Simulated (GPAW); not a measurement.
Planning a run of GPAW 26.7.0 on LiCl (Fm-3m). The input:

```python
import json
import numpy as np
from gpaw.mpi import world
from gpaw.response.g0w0 import G0W0

gw = G0W0('full.gpw',
    filename='gw',
    kpts=[0],
    bands=(2, 6),
    ecut=125,
    nbands=107,
    integrate_gamma='WS',
    ppa=True)
gw.calculate()
res = {mode: {k: v for k, v in r.items() if k != 'sigma_eskwn'}
       for mode, r in gw.all_results.items()}

if world.rank == 0:
    with open('result.json', 'w') as f:
        json.dump(res, f, default=lambda x: x.tolist())
```

The database entry behind the starting cell differs from later determinations by our own check (0.1 to 0.3 % short, probably kX units), so it need not match the best structure at ambient conditions.

```sh
mpirun -n 4 gpaw python run.py
```

The stored states that it reads are on a 6×6×6 mesh. The structure is cubic, space group Fm-3m (No. 225). The conventional cell has a = 5.130 Å, b = 5.130 Å, c = 5.130 Å, α = 90.00°, β = 90.00°, γ = 90.00°. Nearest to Li lie 6 Cl at 2.56 Å. Nearest to Cl lie 6 Li at 2.56 Å. Farther neighbours and most contacts between anions are not listed.

**Question.** Estimate wall time and host memory on 4 MPI ranks of Intel Xeon 6975P-C (Granite Rapids), shared host.

It took 36 s; on shared hardware allow 18 s to 72 s. Peak host memory was 1.0 GiB.

The screening grows as filled bands × empty bands × pairs of k points, times the square of the screening basis for the matrix.

[Paths, hosts, dates, memory and timing lines, banners, echoed tables and standing remarks are left out of the program output.]

[Logs are printed without paths, hosts, clocks, repeated set-up lines and the standing remarks that a program may print on its own settings, such as how far it seeks lower states.]

[Runs of the session that timed out or met a known fault of the program may be left out.]

[Hosts, paths, dates, database ids (printed as entryN), source tags and the programs' standing remarks are cut or masked in the printed files.]
